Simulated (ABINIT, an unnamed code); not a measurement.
# Do two plane-wave codes agree on LiBr (P6_3mc)?, part 2 of 2

Aim: repeat a many-body step on LiBr (P6_3mc) in a second program.

ABINIT 10.8.3 and the unnamed code; LDA and many-body steps on it, plane waves. Known limits of the many-body steps: not at the basis limit; no spin-orbit coupling; coarse k mesh.

So far. Step 3 (Screening, 3×3×2 mesh, 75 bands, screening to 114.3 eV): Local fields lower ε∞ by 16 %. On a Γ-centred mesh this coarse the value itself is usually too large, while a short band sum pulls it down. Step 4 (ABINIT, norm-conserving, Godby-Needs plasmon pole): The gap on the mesh goes from 4.63 eV to 7.05 eV, a correction of +2.42 eV.

### Step 6. ABINIT, norm-conserving, contour deformation

This step: G0W0 on LDA, plane waves, norm-conserving pseudopotentials.

run.abi

```
acell 3*1.0 Angstrom
rprim 
  4.139870978409 -0.000000000002 0.000000000000
  -2.069935489203 3.585233435693 0.000000000000
  0.000000000000 0.000000000000 6.693291490000
ntypat 2
znucl 3 35
natom 4
typat 1 1 2 2
xred 
  0.666666666667 0.333333333333 0.876875240000
  0.333333333333 0.666666666667 0.376875240000
  0.666666666667 0.333333333333 0.498122760000
  0.333333333333 0.666666666667 0.998122760000
pp_dirpath "pseudos"
pseudos "Li.upf, Br.upf"
ecut 33
ngkpt 3 3 2
nshiftk 1
shiftk 0 0 0
kptopt 1
chksymbreak 0
istwfk *1
occopt 1
irdwfk 1
optdriver 4
nband 75
gwcalctyp 2
ecutsigx 33
symsigma 1
nkptgw 1
kptgw 
  0.0000000000 0.0000000000 0.0000000000
bdgw 
  8 12
ecuteps 4.2
irdscr 1
indata_prefix "in"
outdata_prefix "out"
tmpdata_prefix "tmp"
```

Command:

```bash
OMP_NUM_THREADS=1 mpirun -n 4 abinit run.abi > log
```

Numbers of over 12 decimals in the logs are rounded to 6 here.

The log of the run:

```text
.Version 10.8.3 of ABINIT. v10.8.2 released Aug 2026.

 Symmetries : space group P6_3 m c (#186); Bravais hP (primitive hexag.)
[... echo of the input left out ...]
== DATASET  1 ==================================================================
-   mpi_nproc: 4, omp_nthreads: 1 (-1 if OMP is not activated)

--- !DatasetInfo
iteration_state: {dtset: 1, }
dimensions: {natom: 4, nkpt: 6, mband: 75, nsppol: 1, nspinor: 1, nspden: 1, mpw: 6102, }
cutoff_energies: {ecut:  33.0, pawecutdg:  -1.0, }
electrons: {nelect:   2.00000000E+01, charge:   0.00000000E+00, occopt:   1.00000000E+00, tsmear:   1.00000000E-02, }

 SIGMA: Calculation of the GW corrections

 Based on a program developped by R.W. Godby, V. Olevano, G. Onida, and L. Reining.
 Incorporated in ABINIT by V. Olevano, G.-M. Rignanese, and M. Torrent.
.Using double precision arithmetic ; gwpc =  8

[... cell and pseudopotentials left out ...]
--------------------------------------------------------------------------------

 ==== K-mesh for the wavefunctions ====
 Number of points in the irreducible wedge :     6
[... list of points left out ...]
 Together with 12 symmetry operations and time-reversal symmetry
 yields    18 points in the full Brillouin Zone.

 ==== Q-mesh for screening function ====
 Number of points in the irreducible wedge :     6
[... list of points left out ...]
 Together with 12 symmetry operations and time-reversal symmetry
 yields    18 points in the full Brillouin Zone.

 vcoul_init : cutoff-mode = AUXILIARY_FUNCTION
 q-points for optical limit:   1
     1)      0.000010    0.000020    0.000030
 setmesh: FFT mesh size selected  =    36x   36x   72
          total number of points  =        93312

 Number of electrons calculated from density =   20.0000; Expected =   20.0000
[...]
number of symmetry operations                      12
 number of k-points in BZ                           18
 number of q-points in BZ                           18
 number of frequencies for dSigma/dE                 9
 frequency step for dSigma/dE [eV]                0.25
 number of omega for Sigma on real axis              0
 max omega for Sigma on real axis  [eV]           0.00
 zcut for avoiding poles [eV]                     0.10

 EPSILON^-1 parameters (SCR file):
 dimension of the eps^-1 matrix on file            287
 dimension of the eps^-1 matrix used               287
 number of plane-waves for wavefunctions          6039
 number of bands                                    75
 number of q-points in IBZ                           6
 number of frequencies                              24
 number of real frequencies                         16
 number of imag frequencies                          8

 matrix elements of self-energy operator (all in [eV])

 Perturbative Calculation

--- !SelfEnergy_ee
iteration_state: {dtset: 1, }
kpoint     : [   0.000,    0.000,    0.000, ]
spin       : 1
KS_gap     :    4.634
QP_gap     :    7.014
Delta_QP_KS:    2.380
data: !SigmaeeData |
     Band     E0 <VxcDFT>   SigX SigC(E0)      Z dSigC/dE  Sig(E)    E-E0       E
        8  -1.089 -12.919 -16.584   2.146   0.801  -0.248 -14.136  -1.216  -2.305
        8   0.000   0.000   0.000   0.000   0.000   0.000   0.000   0.000   0.000
        9  -1.089 -12.919 -16.584   2.146   0.801  -0.248 -14.136  -1.216  -2.305
[...]
12   5.619  -8.015  -3.455  -2.893   0.840  -0.191  -6.615   1.400   7.019
       12   0.000   0.000   0.000  -0.001   0.000   0.000  -0.001  -0.001  -0.001

== END DATASET(S) ==============================================================
================================================================================

 -outvars: echo values of variables after computation  --------
           etotal      0.0000000000E+00
            nband          75
             nkpt           6
          spgroup         186
 [... the other variables as echoed above ...]

 Calculation completed.
```

Numbers from this step:

```
G0W0 gap on the points computed              : 7.014 eV
starting gap on the mesh                     : 4.634 eV
k of the valence top                         : 0, 0, 0
k of the conduction bottom                   : 0, 0, 0
Z at the valence top                         : 0.801
Z at the conduction bottom                   : 0.845
least direct G0W0 gap on the computed points : 7.014 eV
```

Against G0W0 in ABINIT (3×3×2 mesh, 75 bands, screening to 114.3 eV, Godby-Needs plasmon pole), the gap moves by −0.036 eV.

### Step 7. The unnamed code, norm-conserving, Godby-Needs plasmon pole

This step: unnamed code; G0W0 on LDA, plane waves, norm-conserving pseudopotentials.

G0W0 replaces the xc potential by the self-energy, built once from these orbitals. Only a window of levels is corrected, while the sums run over the empty bands that the input names.

input.yaml

```yaml
crystal:
  lattice:
    - [4.1398709784, 0.0, 0.0]
    - [-2.0699354892, 3.5852334357, 0.0]
    - [0.0, 0.0, 6.69329149]
  atoms:
    - { symbol: Li, position: [0.6666666667, 0.3333333333, 0.87687524] }
    - { symbol: Li, position: [0.3333333333, 0.6666666667, 0.37687524] }
    - { symbol: Br, position: [0.6666666667, 0.3333333333, 0.49812276] }
    - { symbol: Br, position: [0.3333333333, 0.6666666667, 0.99812276] }
kpoints:
  mp_grid: { grid: [3, 3, 2] }
hamiltonian:
  xc: lda
  pseudopotentials: { kind: nc, accuracy: standard }
scf:
  occupations: { method: fixed }
gw:
  n_empty_bands: 65
  ecut_chi: 114.29
  qp_bands: [v2, c2]
  qp_kpoints: [[0.0, 0.0, 0.0]]
  screening: { model: godby_needs }
  pair_densities: pseudo
  plasmon_pole_fit_frequency: 16.661
basis:
  ecutwfc: 897.98
```

Command:

```bash
dft run input.yaml --threads 4 --pin off --max-ram 7372MiB --backend cpu --events-out ev --progress --plain --runs-dir out
```

The log of the run:

```text
Warning: basis.ecutwfc = 897.98 eV is below the records' recommended 1006.821291 eV, and the density's cutoff is lower with it unless basis.ecutrho_ratio is high enough to keep the records' density cutoff: compare with a run at a higher cutoff
Engine: dft, aarch64-unknown-linux-gnu
Pseudopotentials: kind: nc
Pseudopotential: Li, nc, valence charge 3, recommended cutoff 1006.821291 eV (normal), Li.nc.paw (PseudoDojo's, or run here from an input of PseudoDojo's; its table is named by hamiltonian.pseudopotentials.accuracy)
Pseudopotential: Br, nc, valence charge 7, recommended cutoff 598.650497 eV (normal), Br.nc.paw (PseudoDojo's, or run here from an input of PseudoDojo's; its table is named by hamiltonian.pseudopotentials.accuracy)
Functional definition: SPW92
  exchange = slater_x
  correlation = pw_c
Crystal: 4 atoms, lattice volume = 99.345 Å³
Basis set: ecut = 897.98 eV, 6039 PW (Γ)
Bands: 14, of which v1, the nominal top of the filled ones, is band 10 counted from 1 (9 counted from 0)
Symmetry: 12 space group operations
Space group: P63mc (ITA 186), of the structure as read, at distance tolerance 4.6e-5 Å
k-points: 6 of 18
Non-local potential: Li, projectors of the file, l = 0: 2, l = 1: 2
Non-local potential: Br, projectors of the file, l = 0: 2, l = 1: 2, l = 2: 2
Initial density: superposition of atomic densities (chi_scale 0.1, normalization cell, long waves kept (reshape's long-wave potential 0.00 eV rms))
Initial wavefunctions: pseudopotential atomic-orbital guess
Functional: x = slater, c = lda
SCF iter   1: F=—  HF=-1252.763790 eV  |F-HF|=—  |Δ(HF+E_count)|=         —  Δρ=2.90e-2  dr2=6.74e-1  ethr=3.10e-3  ⟨swp⟩=4.8  Hψ=433  notcnv=0  defer=12
preconditioner: auto → Resta (q_TF=auto, 2.089 Å⁻¹)  ε∞=2.7  [insulator: Δε(μ)=4.547 eV  Ē_g=11.288 eV  n_scr=22 (ndim 8)  ℏωp=14.9 eV  f_vac=0.000  ε∞_Penn≈2.7]
SCF iter   2: F=—  HF=-1252.505319 eV  |F-HF|=—  |Δ(HF+E_count)|=   2.58e-1  Δρ=1.41e-2  dr2=2.21e-1  ethr=3.10e-3  ⟨swp⟩=1.7  Hψ=140  notcnv=0  defer=8
SCF iter   3: F=—  HF=-1252.398287 eV  |F-HF|=—  |Δ(HF+E_count)|=   1.07e-1  Δρ=2.50e-3  dr2=3.43e-3  ethr=1.11e-3  ⟨swp⟩=2.8  Hψ=164  notcnv=0  defer=12
SCF iter   4: F=—  HF=-1252.399021 eV  |F-HF|=—  |Δ(HF+E_count)|=   7.33e-4  Δρ=2.84e-4  dr2=1.26e-4  ethr=1.71e-5  ⟨swp⟩=2.0  Hψ=96  notcnv=0  defer=12
SCF iter   5: F=—  HF=-1252.399073 eV  |F-HF|=—  |Δ(HF+E_count)|=   5.26e-5  Δρ=4.84e-5  dr2=2.56e-6  ethr=6.32e-7  ⟨swp⟩=2.5  Hψ=143  notcnv=0  defer=12
SCF iter   6: F=-1252.399077 eV  HF=-1252.399077 eV  |F-HF|=4.20e-8  |Δ(HF+E_count)|=   4.14e-6  Δρ=7.26e-6  dr2=6.88e-8  ethr=5.00e-10  ⟨swp⟩=5.8  Hψ=462  notcnv=0
SCF 1 converged in 6 iterations: F = -1252.399077 eV  dr2 = 6.88e-8
NSCF: frozen V_eff on 6 k-points
G₀W₀ screening: q 1/6
[... further progress lines ...]
NSCF: frozen V_eff on 1 k-points
NSCF: frozen V_eff on 1 k-points
SCF converged after 6 iterations
Free energy (F): -1252.399077 eV
Harris-Foulkes:  -1252.399077 eV  (|F-HF|=4.20e-8)
Internal energy: -1252.399077 eV  (E = F + TS)
E sigma→0 (E₀):  -1252.399077 eV
Fermi energy:    0.006528 eV
--- Per-component energies (eV) ---
  E_band       = -233.497074
  E_kinetic    = 518.409495
  E_local      = -770.523265  (includes V_loc(G=0)·N_el)
  E_nonlocal   = -118.700933
  E_hartree    = 226.089896
  E_xc         = -369.247998
  E_vxc        = -314.864767  (∫ρ·V_xc dr)
  E_ewald      = -738.426272
  E_smearing   = -0.000000  (= −TS)
  E_closure    = -0.000000  (closes the sum)
  Σ components = -1252.399077   (vs F -1252.399077, Δ=0.00e0)
--- Band table (eV; the first three rows and the last of 6) ---
  k-point 0: bands = [... 6 lower, -0.3896, -0.0345, -0.0345, 0.0065, 4.6341, 6.6664, 8.4435, 8.4435]
  k-point 1: bands = [... 6 lower, -0.2168, -0.2168, -0.2168, -0.2168, 5.9844, 5.9844, 8.6926, 8.6926]
  k-point 2: bands = [... 6 lower, -1.2500, -0.8419, -0.3663, -0.2720, 6.2478, 7.1610, 7.6001, 8.9273]
  k-point 5: bands = [... 6 lower, -1.5251, -1.5251, -0.4596, -0.4596, 7.2444, 7.2444, 7.7002, 7.7002]
--- G₀W₀: ω_p = 16.6610 eV, 18 q-points, 65 empty bands' worth ---
  eigenvalues of the whole cell's RPA ε∞ on this k-mesh (on a slab, of 1 + 4πα/V) = 2.7072, 2.8159, 2.8159; static W/v taken at q = 0 is 0.359042
  GN-PPA: 258304/1351849 pairs with Re ω̃² < 0 across q-mesh
  bands read: the sum over 75 bands ends inside a degenerate multiplet in 5 slots, whose members it reads at an even weight; the widest, k=0: bands 75 to 76 (counted from 1) at 1/2 each
    ik  band        ε_KS         Σx   Σc(E_QP)       V_xc       Z   E_QP_lin       E_QP  E_QP is
     0     9     -0.0345   -16.8982     2.5942   -12.9169  0.8094    -1.4369    -1.4215  root
     0    10      0.0065   -16.8357     2.5453   -12.9317  0.8096    -1.3667    -1.3521  root
     0    11      4.6341    -3.3274    -3.0989    -7.5350  0.8486     5.7514     5.7428  root
     0    12      6.6664    -3.4576    -3.2471    -8.0167  0.8440     7.9914     7.9785  root
```

It took 5.8 s on 4 threads; peak memory 0.65 GiB.

The column dr2 measures how far the density is from self-consistency, as an energy; F and HF (Harris–Foulkes) agree once it is small.

This step gave:

```yaml
g0w0_gap_on_the_points_computed: 7.095 eV
starting_gap_on_the_mesh: 4.628 eV
z_at_the_valence_top: 0.8096
z_at_the_conduction_bottom: 0.8486
k_of_the_valence_top: 0, 0, 0
k_of_the_conduction_bottom: 0, 0, 0
gap_by_the_linearised_equation: 7.118 eV
```

Against G0W0 in ABINIT (3×3×2 mesh, 75 bands, screening to 114.3 eV, Godby-Needs plasmon pole), the gap moves by +0.045 eV.

### Step 8. The unnamed code, PAW, contour deformation

This step: G0W0 on LDA, plane waves, PAW.

Changes to input.yaml since step 7:

```diff
@@ -14,3 +14,2 @@
   xc: lda
-  pseudopotentials: { kind: nc, accuracy: standard }
 scf:
@@ -22,6 +21,2 @@
   qp_kpoints: [[0.0, 0.0, 0.0]]
-  screening: { model: godby_needs }
-  pair_densities: pseudo
-  plasmon_pole_fit_frequency: 16.661
-basis:
-  ecutwfc: 897.98
+  screening: { model: contour_deformation }
```

The log of the run:

```text
[...]
Crystal: 4 atoms, lattice volume = 99.345 Å³
Basis set: ecut = 420 eV, 1943 PW (Γ)
Bands: 14, of which v1, the nominal top of the filled ones, is band 10 counted from 1 (9 counted from 0)
Symmetry: 12 space group operations
[...]
k-points: 6 of 18
[...]
SCF iter   1: F=—  HF=-5797.177401 eV  |F-HF|=—  |Δ(HF+E_count)|=         —  Δρ=4.46e-3  dr2=8.54e-3  ethr=1.77e-3  ⟨swp⟩=6.2  Hψ=413  notcnv=0  defer=11
[...]
SCF iter   6: F=-5797.166883 eV  HF=-5797.166883 eV  |F-HF|=3.97e-9  |Δ(HF+E_count)|=   2.87e-7  Δρ=2.21e-6  dr2=7.23e-9  ethr=5.00e-10  ⟨swp⟩=5.0  Hψ=321  notcnv=0
SCF 1 converged in 6 iterations: F = -5797.166883 eV  dr2 = 7.23e-9
[...]
NSCF: frozen V_eff on 6 k-points
G₀W₀ screening: q 1/6
[... further progress lines ...]
[...]
SCF converged after 6 iterations
Free energy (F): -5797.166883 eV
[...]
Internal energy: -5797.166883 eV  (E = F + TS)
E sigma→0 (E₀):  -5797.166883 eV
Fermi energy:    0.026783 eV
[...]
--- Band table (eV; the first three rows and the last of 6) ---
  k-point 0: bands = [... 6 lower, -0.3698, -0.0143, -0.0143, 0.0268, 4.6529, 6.6838, 8.4569, 8.4569]
  k-point 1: bands = [... 6 lower, -0.1969, -0.1969, -0.1969, -0.1969, 6.0034, 6.0034, 8.7067, 8.7067]
  k-point 2: bands = [... 6 lower, -1.2312, -0.8225, -0.3464, -0.2521, 6.2657, 7.1768, 7.6173, 8.9411]
  k-point 5: bands = [... 6 lower, -1.5063, -1.5063, -0.4398, -0.4398, 7.2605, 7.2605, 7.7170, 7.7170]
--- G₀W₀: contour deformation, 5 samples at zero and on the imaginary axis and 1 off it, 18 q-points, 65 empty bands' worth ---
[...]
0     9     -0.0143   -19.8994     2.5445   -16.2488  0.8018    -1.1351    -1.1205  root
     0    10      0.0268   -19.8496     2.4928   -16.2784  0.8021    -1.0654    -1.0516  root
     0    11      4.6529    -4.6904    -3.1119    -9.0137  0.8441     5.8785     5.8643  root
     0    12      6.6838    -4.4214    -3.2735    -9.0476  0.8381     8.0565     8.0365  root
```

Run time: 2.9 s. Hardware: 4 threads; peak memory 0.41 GiB.

Numbers from this step:

```yaml
g0w0_gap_on_the_points_computed: 6.916 eV
starting_gap_on_the_mesh: 4.626 eV
z_at_the_valence_top: 0.8021
z_at_the_conduction_bottom: 0.8441
k_of_the_valence_top: 0, 0, 0
k_of_the_conduction_bottom: 0, 0, 0
gap_by_the_linearised_equation: 6.944 eV
```

Against G0W0 in ABINIT (3×3×2 mesh, 75 bands, screening to 114.3 eV, contour deformation), the gap moves by −0.098 eV.

### Step 9. The unnamed code, norm-conserving, contour deformation

This step: G0W0 on LDA, plane waves, norm-conserving pseudopotentials.

Changes to input.yaml since step 8:

```diff
@@ -14,2 +14,3 @@
   xc: lda
+  pseudopotentials: { kind: nc, accuracy: standard }
 scf:
@@ -22 +23,4 @@
   screening: { model: contour_deformation }
+  pair_densities: pseudo
+basis:
+  ecutwfc: 897.98
```

The log of the run:

```text
[...]
Crystal: 4 atoms, lattice volume = 99.345 Å³
Basis set: ecut = 897.98 eV, 6039 PW (Γ)
Bands: 14, of which v1, the nominal top of the filled ones, is band 10 counted from 1 (9 counted from 0)
Symmetry: 12 space group operations
[...]
k-points: 6 of 18
[...]
k-point 5: bands = [... 6 lower, -1.5251, -1.5251, -0.4596, -0.4596, 7.2444, 7.2444, 7.7002, 7.7002]
[...]
0     9     -0.0345   -16.8982     2.5992   -12.9169  0.8008    -1.4401    -1.4165  root
     0    10      0.0065   -16.8357     2.5482   -12.9317  0.8011    -1.3717    -1.3492  root
     0    11      4.6341    -3.3274    -3.1134    -7.5350  0.8440     5.7397     5.7283  root
     0    12      6.6664    -3.4576    -3.2648    -8.0167  0.8381     7.9789     7.9608  root
[key lines of the parts left out:]
SCF converged after 6 iterations
Free energy (F): -1252.399077 eV
Fermi energy:    0.006528 eV
```

It took 5.9 s on 4 threads; peak memory 0.65 GiB.

Numbers from this step:

| Property | Result |
| --- | --- |
| G0W0 gap on the points computed | 7.078 eV |
| starting gap on the mesh | 4.628 eV |
| k of the valence top | 0, 0, 0 |
| k of the conduction bottom | 0, 0, 0 |
| gap by the linearised equation | 7.111 eV |

Against G0W0 in ABINIT (3×3×2 mesh, 75 bands, screening to 114.3 eV, contour deformation), the gap moves by +0.064 eV.

### Step 10. Side by side

Times are wall times on the hardware named with each run, good to a factor of about two. A run's time includes the screening step that it read.

```tsv
run	mesh	bands	screening cutoff (eV)	DFT gap (eV)	gap on the mesh (eV)	direct (eV)	ε∞ used	time
ABINIT, norm-conserving, Godby-Needs plasmon pole	3×3×2	75	114.3	4.634	7.050	7.050	2.81	-
ABINIT, norm-conserving, contour deformation	3×3×2	75	114.3	4.634	7.014	7.014	2.82	-
unnamed code, norm-conserving, Godby-Needs plasmon pole	3×3×2	75	114.29	4.628	7.095	-	2.78	5.8 s
unnamed code, PAW, contour deformation	3×3×2	75	114.29	4.626	6.916	-	2.78	2.9 s
unnamed code, norm-conserving, contour deformation	3×3×2	75	114.29	4.628	7.078	-	2.78	5.9 s
```

### Step 11. What came out

```json
{"ABINIT, norm-conserving, Godby-Needs plasmon pole": "7.050 eV", "ABINIT, norm-conserving, contour deformation": "7.014 eV", "unnamed code, norm-conserving, Godby-Needs plasmon pole": "7.095 eV", "unnamed code, PAW, contour deformation": "6.916 eV", "unnamed code, norm-conserving, contour deformation": "7.078 eV", "known limits": "not at the basis limit; no spin-orbit coupling; coarse k mesh"}
```

unnamed code, norm-conserving, Godby-Needs plasmon pole lies +0.045 eV from ABINIT, norm-conserving, Godby-Needs plasmon pole; the starts differ by −0.006 eV and the shifts by +0.051 eV. The unnamed code solves the quasiparticle equation for its root while ABINIT linearises it; linearised, the unnamed code gives 7.118 eV, +0.068 eV from ABINIT. The unnamed code, PAW, contour deformation lies −0.098 eV from ABINIT, norm-conserving, contour deformation; the starts differ by −0.008 eV and the shifts by −0.090 eV. The unnamed code solves the quasiparticle equation for its root while ABINIT linearises it; linearised, the unnamed code gives 6.944 eV, −0.070 eV from ABINIT. The unnamed code, norm-conserving, contour deformation lies +0.064 eV from ABINIT, norm-conserving, contour deformation; the starts differ by −0.006 eV and the shifts by +0.070 eV. The unnamed code solves the quasiparticle equation for its root while ABINIT linearises it; linearised, the unnamed code gives 7.111 eV, +0.097 eV from ABINIT. Rows with PAW differ in potentials and in the treatment of core-valence exchange; only pairs with norm-conserving files and the same frequency model test the programs themselves. The unnamed code builds its density on the GW mesh itself and its time holds the whole chain; ABINIT read a density from a denser mesh. Bands and cutoff are finite, so the gap is not at the basis limit. The miss can reach some tenths of an eV and take either sign; the mesh is an error of its own. In the G0W0 runs levels were corrected at 1 k point alone, so a gap called «on the mesh» is the least over those, and an edge elsewhere would be missed. The 3×3×2 mesh is coarse for this cell (its supercell is 12 Å along the shortest edge). The RPA ε∞ on it, from the LDA start, is 2.71 and 2.82; such meshes misread the long-range screening, most where the gap is narrow. The many-body steps are scalar-relativistic: spin-orbit coupling is not in them.

[Paths, hosts, dates, memory and timing lines, banners, echoed tables and standing remarks are left out of the program output.]

[Logs are printed without paths, hosts, clocks, repeated set-up lines and the standing remarks that a program may print on its own settings, such as how far it seeks lower states.]

[Runs of the session that timed out or met a known fault of the program may be left out.]

[Hosts, paths, dates, database ids (printed as entryN), source tags and the programs' standing remarks are cut or masked in the printed files.]

[G0W0 gaps are taken among the corrected bands and points alone; a level outside them can change the order at an edge.]

[Where the unnamed code stands beside ABINIT at settings called matched, ABINIT's density can come from a denser mesh and the files from another edition; pairs whose starting gaps differed by over 0.03 eV were left out, so agreement reads better than it is.]
